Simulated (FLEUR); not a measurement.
# Collinear magnetic orders of FeS2 (Marcasite) with FLEUR, part 2 of 3

Does FeS2 (Marcasite) prefer parallel or opposed moments?

FLEUR MaX-R8.1; PBE with U = 4.5 eV on Fe d; all-electron FLAPW, Dirac cores, scalar-relativistic bands.

So far. Step 2 (Run 1 (ferro ++)): After 41 cycles the largest moment stands at 2.17 μB.

The database entry behind the starting cell differs from later determinations by our own check (an axis about 0.6 % short against later determinations), so it need not match the best structure at ambient conditions.

## (3) Run 2 (antiferro +-)

An opposed order shows whether neighbours prefer unlike signs.

Contents of inp.xml:

```
<?xml version="1.0" encoding="UTF-8" standalone="no"?>
<fleurInput fleurInputVersion="0.39">
   <comment>
      FeS2
   </comment>
   <calculationSetup>
      <cutoffs Kmax="4.4" Gmax="13.2" GmaxXC="13.2" numbands="0"/>
      <scfLoop itmax="120" minDistance="0.0001" maxIterBroyd="15" imix="Anderson" alpha="0.05" precondParam="0.0" spinf="2.0" sdNocoIR="T"/>
      <coreElectrons ctail="T" frcor="F" kcrel="0" coretail_lmax="0"/>
      <xcFunctional name="pbe" relativisticCorrections="F"/>
      <magnetism jspins="2"/>
      <soc l_soc="F" theta="0.0" phi="0.0" spav="F"/>
      <expertModes spex="0" secvar="F"/>
      <geometryOptimization l_f="F" forcealpha="1.0" forcemix="BFGS" epsdisp="0.00001" epsforce="0.00001"/>
      <ldaU l_linMix="F" mixParam="0.05" spinf="1.0"/>
   </calculationSetup>
   <cell>
      <bzIntegration valenceElectrons="56.0" mode="hist" fermiSmearingEnergy="0.00183747">
         <kPointListSelection listName="default-1"/>
         <xi:include xmlns:xi="http://www.w3.org/2001/XInclude" href="kpts.xml"> </xi:include>
      </bzIntegration>
      <xi:include xmlns:xi="http://www.w3.org/2001/XInclude" href="sym.xml"> </xi:include>
      <bulkLattice scale="1.0">
         <bravaisMatrix>
            <row-1>    8.3903839932240007     0.0000000000000000     0.0000000000000000</row-1>
            <row-2>    0.0000000000000000    10.1856238115939988     0.0000000000000000</row-2>
            <row-3>    0.0000000000000000     0.0000000000000000     6.3683770399019997</row-3>
         </bravaisMatrix>
      </bulkLattice>
   </cell>
   <atomSpecies>
      <species name="Iron (Fe) 4.000" element="Fe" atomicNumber="26">
         <mtSphere radius="2.47" gridPoints="817" logIncrement="0.015"/>
         <atomicCutoffs lmax="10" lnonsphr="8"/>
         <electronConfig flipSpins="F">
            <coreConfig>(1s1/2) (2s1/2) (2p1/2) (2p3/2)</coreConfig>
            <valenceConfig>(3s1/2) (3p1/2) (3p3/2) (4s1/2) (3d3/2) (3d5/2)</valenceConfig>
            <stateOccupation state="(3d3/2)" spinUp="2.0" spinDown="0.4"/>
            <stateOccupation state="(3d5/2)" spinUp="3.0" spinDown="0.6"/>
         </electronConfig>
         <energyParameters s="4" p="4" d="3" f="4"/>
         <ldaU l="2" U="4.5" J="0.0" l_amf="F"/>
         <lo type="SCLO" l="0" n="3" eDeriv="0"/>
         <lo type="SCLO" l="1" n="3" eDeriv="0"/>
      </species>
      <species name="Iron (Fe) -4.000" element="Fe" atomicNumber="26">
         <mtSphere radius="2.47" gridPoints="817" logIncrement="0.015"/>
         <atomicCutoffs lmax="10" lnonsphr="8"/>
         <electronConfig flipSpins="F">
            <coreConfig>(1s1/2) (2s1/2) (2p1/2) (2p3/2)</coreConfig>
            <valenceConfig>(3s1/2) (3p1/2) (3p3/2) (4s1/2) (3d3/2) (3d5/2)</valenceConfig>
            <stateOccupation state="(3d3/2)" spinUp="0.4" spinDown="2.0"/>
            <stateOccupation state="(3d5/2)" spinUp="0.6" spinDown="3.0"/>
         </electronConfig>
         <energyParameters s="4" p="4" d="3" f="4"/>
         <ldaU l="2" U="4.5" J="0.0" l_amf="F"/>
         <lo type="SCLO" l="0" n="3" eDeriv="0"/>
         <lo type="SCLO" l="1" n="3" eDeriv="0"/>
      </species>
      <species name="Sulfur (S)" element="S" atomicNumber="16">
         <mtSphere radius="1.61" gridPoints="533" logIncrement="0.021"/>
         <atomicCutoffs lmax="6" lnonsphr="4"/>
         <electronConfig flipSpins="F">
            <coreConfig>(1s1/2) (2s1/2) (2p1/2) (2p3/2)</coreConfig>
            <valenceConfig>(3s1/2) (3p1/2) (3p3/2)</valenceConfig>
            <stateOccupation state="(3p1/2)" spinUp="0.666667" spinDown="0.666667"/>
            <stateOccupation state="(3p3/2)" spinUp="1.333333" spinDown="1.333333"/>
         </electronConfig>
         <energyParameters s="3" p="3" d="3" f="4"/>
      </species>
   </atomSpecies>
   <atomGroups>
      <atomGroup species="Iron (Fe) 4.000">
         <relPos label="                   1">.0000000000 .0000000000 .0000000000</relPos>
         <force calculate="T" relaxXYZ="TTT"/>
      </atomGroup>
      <atomGroup species="Iron (Fe) -4.000">
         <relPos label="                   2">1.000/2.000 1.000/2.000 1.000/2.000</relPos>
         <force calculate="T" relaxXYZ="TTT"/>
      </atomGroup>
      <atomGroup species="Sulfur (S)">
         <relPos label="                   3">.2030000000 3.000/8.000 .0000000000</relPos>
         <relPos label="                   5">-.2030000000 -3.000/8.000 .0000000000</relPos>
         <force calculate="T" relaxXYZ="TTT"/>
      </atomGroup>
      <atomGroup species="Sulfur (S)">
         <relPos label="                   4">.2970000000 -1.000/8.000 1.000/2.000</relPos>
         <relPos label="                   6">-.2970000000 1.000/8.000 1.000/2.000</relPos>
         <force calculate="T" relaxXYZ="TTT"/>
      </atomGroup>
   </atomGroups>
   <output dos="F" band="F" slice="F">
      <bandDOS minEnergy="-.5*Htr" maxEnergy="0.5*Htr" sigma="0.015" storeEVData="T"/>
      <plotting iplot="0" polar="F">
         <plot TwoD="T" vec1="  1.0  0.0  0.0" vec2="  0.0  1.0  0.0" vec3="  0.0  0.0  1.0" zero="  0.0  0.0  0.0" file="plot"/>
      </plotting>
      <moessbauerParams electricFieldGradient="F" isomerShift="F" coreHyperfine="F" valenceHyperfine="F"/>
   </output>
</fleurInput>
```

Contents of crystal.txt:

```
FeS2
&input film=F cartesian=F /
4.44000000000  0.00000000000  0.00000000000
0.00000000000  5.39000000000  0.00000000000
0.00000000000  0.00000000000  3.37000000000
1.8897261246
1.0 1.0 1.0

6
26 0.00000000000  0.00000000000  0.00000000000 : 4.000
26 0.50000000000  0.50000000000  0.50000000000 : -4.000
16 0.20300000000  0.37500000000  0.00000000000
16 0.29700000000  0.87500000000  0.50000000000
16 0.79700000000  0.62500000000  0.00000000000
16 0.70300000000  0.12500000000  0.50000000000

&kpt div1=6 div2=4 div3=8 gamma=T /
```

On the command line:

```console
$ OMP_NUM_THREADS=1 inpgen -f crystal.txt > inpgen.log  # inp.xml is then edited as shown
$ OMP_NUM_THREADS=1 mpirun -n 4 fleur_MPI > fleur.log
```

The log of the run:

```text
[banner, memory and clock lines left out]
Welcome to FLEUR        (www.flapw.de)
      MaX-Release 8.1          (www.max-centre.eu)

 ========== k-point set info ==========
 Selected k-point list: default-1
 k-point list type: mesh
 0 x 0 x 0
 Number of k points: 72

 ------------Calculation Setup---------------------------
 Number of PE/node        :            4
 Number of OMP-threads    :            1
 k-points in parallel     :            4
 pe's per k-point         :            1
 No of k-point loops      :           18
 Eigenvalue solver        :       lapack
 Number of basis functions:          830
 Approximate size of matrices (H+S) per k-point:         0.010 GB
 no density matrix found ... skipping LDA+U
 Reset of history
 Iteration:     1   Distance:      30.72264142 me/bohr^3
 Iteration:     2   Distance:      18.49318237 me/bohr^3
 Iteration:     3   Distance:      16.86779479 me/bohr^3
 Iteration:     4   Distance:      12.22883855 me/bohr^3
 Iteration:     5   Distance:       3.08950282 me/bohr^3
 Iteration:     6   Distance:       3.04365410 me/bohr^3
 Iteration:     7   Distance:       2.31507576 me/bohr^3
 Iteration:     8   Distance:       2.13794732 me/bohr^3
 Iteration:     9   Distance:       1.16648349 me/bohr^3
 Iteration:    10   Distance:       1.01966635 me/bohr^3
[... 56 iterations left out ...]
 Iteration:    67   Distance:       0.00047036 me/bohr^3
 Iteration:    68   Distance:       0.00042406 me/bohr^3
 Iteration:    69   Distance:       0.00023096 me/bohr^3
 Iteration:    70   Distance:       0.00022502 me/bohr^3
 Iteration:    71   Distance:       0.00024504 me/bohr^3
 Iteration:    72   Distance:       0.00013530 me/bohr^3
 Iteration:    73   Distance:       0.00012645 me/bohr^3
 Iteration:    74   Distance:       0.00010819 me/bohr^3
 Iteration:    75   Distance:       0.00010114 me/bohr^3
 Iteration:    76   Distance:       0.00009276 me/bohr^3

 ********************************************************************
 Run finished successfully
 Stop message:
   all done
 ********************************************************************

--- out.xml (last complete iteration) ---
<iteration numberForCurrentRun="   76" overallNumber="   76">
         [... left out ...]
         <bandgap value="0.0008885162" units="eV"/>
         <sumValenceSingleParticleEnergies value="-23.6563176359" units="Htr"/>
         <FermiEnergy value="0.3930190349" units="Htr"/>
         <valenceDensity>
            <mtCharges spin="1">
               <mtCharge atomType="1" total="9.2075966" s="1.2474379" p="3.3690616" d="4.5282137" f="0.0477299"/>
               <mtCharge atomType="2" total="6.6223222" s="1.2291302" p="3.3514679" d="1.9775020" f="0.0481655"/>
               <mtCharge atomType="3" total="1.2565691" s="0.4797843" p="0.7518874" d="0.0236640" f="0.0010863"/>
               <mtCharge atomType="4" total="1.2564440" s="0.4862922" p="0.7435003" d="0.0251685" f="0.0013055"/>
            </mtCharges>
            <mtCharges spin="2">
               <mtCharge atomType="1" total="6.6226650" s="1.2291256" p="3.3514609" d="1.9778571" f="0.0481649"/>
               <mtCharge atomType="2" total="9.2078624" s="1.2474462" p="3.3690816" d="4.5284495" f="0.0477314"/>
               <mtCharge atomType="3" total="1.2564572" s="0.4862951" p="0.7435108" d="0.0251683" f="0.0013055"/>
               <mtCharge atomType="4" total="1.2565843" s="0.4797873" p="0.7519008" d="0.0236626" f="0.0010863"/>
            </mtCharges>
            <spinDependentCharge spin="1" total="27.9996523" interstitial="7.1437072" mtSpheres="20.8559450"/>
            <spinDependentCharge spin="2" total="28.0003477" interstitial="7.1437372" mtSpheres="20.8566105"/>
            <totalCharge value="56.0000000000"/>
         </valenceDensity>
         [... left out ...]
         <magneticMomentsInMTSpheres units="muBohr">
            <globalMagMoment atomType="1" vec="0.00000   0.00000   2.58493"/>
            <localMagMoment atomType="1" vec="0.00000   0.00000   2.58493"/>
            <globalMagMoment atomType="2" vec="0.00000   0.00000  -2.58554"/>
            <localMagMoment atomType="2" vec="0.00000   0.00000  -2.58554"/>
            <globalMagMoment atomType="3" vec="0.00000   0.00000   0.00011"/>
            <localMagMoment atomType="3" vec="0.00000   0.00000   0.00011"/>
            <globalMagMoment atomType="4" vec="0.00000   0.00000  -0.00014"/>
            <localMagMoment atomType="4" vec="0.00000   0.00000  -0.00014"/>
         </magneticMomentsInMTSpheres>
         [... left out ...]
         <totalEnergy value="    -4142.1779164108" units="Htr">
            <sumOfEigenvalues value="    -2352.3858640207">
               <coreElectrons value="-2328.7295463848"/>
               <valenceElectrons value="-23.6563176359"/>
            </sumOfEigenvalues>
            <densityCoulombPotentialIntegral value="-6258.8249116558"/>
            <densityEffectivePotentialIntegral value="-6537.1945997242"/>
            <chargeDenXCDenIntegral value="-214.8596154753"/>
            <FockExchangeEnergyValence value="0.0000000000"/>
            <FockExchangeEnergyCore value="0.0000000000"/>
         [... left out ...]
            <dftUCorrection value="-0.8524395792"/>
            <tkbTimesEntropy value="0.0007557251"/>
            <freeEnergy value="-4142.1786721359"/>
            <extrapolationTo0K value="-4142.1782942734"/>
         </totalEnergy>
         [... left out ...]
         <ldaUDensityMatrixConvergence>
            <distance spin="1" distance="0.000010"/>
            <distance spin="2" distance="0.000014"/>
         </ldaUDensityMatrixConvergence>
         <densityConvergence units="me/bohr^3">
            <chargeDensity spin="1" distance="0.0000591570"/>
            <chargeDensity spin="2" distance="0.0000645933"/>
            <overallChargeDensity distance="0.0000927645"/>
            <spinDensity distance="0.0000820878"/>
         </densityConvergence>
      </iteration>
```

Wall time 15 min (4 MPI ranks of Arm Neoverse V1, shared host); peak memory 0.52 GiB.

Spin moment in the muffin-tin sphere by atom:

| atom | spin moment in the muffin-tin sphere (μB) |
| --- | --- |
| Fe1 | 2.58 |
| Fe2 | -2.59 |
| S3 | 0.00 |
| S4 | 0.00 |
| S5 | 0.00 |
| S6 | 0.00 |

Read from the output:

| Quantity | Value |
| --- | --- |
| free energy | -112714.4237 eV |
| program's band gap on this mesh (in a metal only a level spacing) | 8.89e-4 eV |
| magnetization | 0 μB |
| final state | antiferromagnetic |

It lies 65.7 meV a seeded atom over the first start, and its largest moment is 2.59 μB against 2.17 μB.

## (4) Start 3: antiferro q=(0,1/2,1/2) +-+-

An opposed order shows whether neighbours prefer unlike signs.

The cell is doubled to 12 atoms to hold this order. The mesh is halved along the doubled vector, so that both cells sample the same points. The k list default-1 (kpts.xml, not shown) is a Γ-centred 6×2×8 mesh.

Changes to inp.xml since step 3:

```diff
@@ -17,3 +17,3 @@
    <cell>
-      <bzIntegration valenceElectrons="56.0" mode="hist" fermiSmearingEnergy="0.00183747">
+      <bzIntegration valenceElectrons="112.0" mode="hist" fermiSmearingEnergy="0.00183747">
          <kPointListSelection listName="default-1"/>
@@ -25,4 +25,4 @@
             <row-1>    8.3903839932240007     0.0000000000000000     0.0000000000000000</row-1>
-            <row-2>    0.0000000000000000    10.1856238115939988     0.0000000000000000</row-2>
-            <row-3>    0.0000000000000000     0.0000000000000000     6.3683770399019997</row-3>
+            <row-2>    0.0000000000000000    20.3712476231879975     0.0000000000000000</row-2>
+            <row-3>    0.0000000000000000    10.1856238115939988     6.3683770399019997</row-3>
          </bravaisMatrix>
@@ -74,2 +74,3 @@
          <relPos label="                   1">.0000000000 .0000000000 .0000000000</relPos>
+         <relPos label="                   3">1.000/2.000 .0000000000 1.000/2.000</relPos>
          <force calculate="T" relaxXYZ="TTT"/>
@@ -77,3 +78,4 @@
       <atomGroup species="Iron (Fe) -4.000">
-         <relPos label="                   2">1.000/2.000 1.000/2.000 1.000/2.000</relPos>
+         <relPos label="                   2">.0000000000 1.000/2.000 .0000000000</relPos>
+         <relPos label="                   4">1.000/2.000 1.000/2.000 1.000/2.000</relPos>
          <force calculate="T" relaxXYZ="TTT"/>
@@ -81,4 +83,6 @@
       <atomGroup species="Sulfur (S)">
-         <relPos label="                   3">.2030000000 3.000/8.000 .0000000000</relPos>
-         <relPos label="                   5">-.2030000000 -3.000/8.000 .0000000000</relPos>
+         <relPos label="                   5">.2030000000 3.000/16.000 .0000000000</relPos>
+         <relPos label="                   7">.2970000000 3.000/16.000 1.000/2.000</relPos>
+         <relPos label="                  10">-.2030000000 -3.000/16.000 .0000000000</relPos>
+         <relPos label="                  11">-.2970000000 -3.000/16.000 1.000/2.000</relPos>
          <force calculate="T" relaxXYZ="TTT"/>
@@ -86,4 +90,6 @@
       <atomGroup species="Sulfur (S)">
-         <relPos label="                   4">.2970000000 -1.000/8.000 1.000/2.000</relPos>
-         <relPos label="                   6">-.2970000000 1.000/8.000 1.000/2.000</relPos>
+         <relPos label="                   6">.2030000000 -5.000/16.000 .0000000000</relPos>
+         <relPos label="                   8">.2970000000 -5.000/16.000 1.000/2.000</relPos>
+         <relPos label="                   9">-.2030000000 5.000/16.000 .0000000000</relPos>
+         <relPos label="                  12">-.2970000000 5.000/16.000 1.000/2.000</relPos>
          <force calculate="T" relaxXYZ="TTT"/>
```

Contents of crystal.txt:

```
FeS2
&input film=F cartesian=F /
4.44000000000  0.00000000000  0.00000000000
0.00000000000  10.78000000000  0.00000000000
0.00000000000  5.39000000000  3.37000000000
1.8897261246
1.0 1.0 1.0

12
26 0.00000000000  0.00000000000  0.00000000000 : 4.000
26 0.00000000000  0.50000000000  0.00000000000 : -4.000
26 0.50000000000  0.00000000000  0.50000000000 : 4.000
26 0.50000000000  0.50000000000  0.50000000000 : -4.000
16 0.20300000000  0.18750000000  0.00000000000
16 0.20300000000  0.68750000000  0.00000000000
16 0.29700000000  0.18750000000  0.50000000000
16 0.29700000000  0.68750000000  0.50000000000
16 0.79700000000  0.31250000000  0.00000000000
16 0.79700000000  0.81250000000  0.00000000000
16 0.70300000000  0.81250000000  0.50000000000
16 0.70300000000  0.31250000000  0.50000000000

&kpt div1=6 div2=2 div3=8 gamma=T /
```

The log of the run:

```text
[banner, memory and clock lines left out]
Welcome to FLEUR        (www.flapw.de)
      MaX-Release 8.1          (www.max-centre.eu)

 ========== k-point set info ==========
 Selected k-point list: default-1
 k-point list type: mesh
 6 x 2 x 8
 Number of k points: 40

 [... set-up left out ...]
 no density matrix found ... skipping LDA+U
 Reset of history
 Iteration:     1   Distance:      33.33888382 me/bohr^3
 Iteration:     2   Distance:      22.96023693 me/bohr^3
 Iteration:     3   Distance:      20.79400913 me/bohr^3
 Iteration:     4   Distance:      15.02363992 me/bohr^3
[...]
[... left out ...]
            <freeEnergy value="-8284.3501953559"/>
            <extrapolationTo0K value="-8284.3497536972"/>
         </totalEnergy>
         [... left out ...]
         <ldaUDensityMatrixConvergence>
            <distance spin="1" distance="0.000569"/>
            <distance spin="2" distance="0.000531"/>
         </ldaUDensityMatrixConvergence>
         <densityConvergence units="me/bohr^3">
            <chargeDensity spin="1" distance="0.0022787810"/>
            <chargeDensity spin="2" distance="0.0021972013"/>
            <overallChargeDensity distance="0.0023509195"/>
            <spinDensity distance="0.0038097573"/>
         </densityConvergence>
      </iteration>
```

The job ended after 49 min (4 MPI ranks; peak memory 0.98 GiB).

The run was cut off at its time limit.

After 68 cycles the density distance stands at 0.0038 me/bohr³, above the threshold of 0.0001.

(Part 2 of 3 ends here.)

[Logs and program files are shortened in this print: banners, set-up blocks, solver, clock and traceback lines can be left out without a mark of their own.]

[Logs are printed without paths, hosts, clocks, repeated set-up lines and the standing remarks that a program may print on its own settings, such as how far it seeks lower states.]

[Hosts, paths, dates, database ids (printed as entryN), source tags and the programs' standing remarks are cut or masked in the printed files.]

[Where a cell is said to come from a database of computed structures, the database is the Materials Project.]
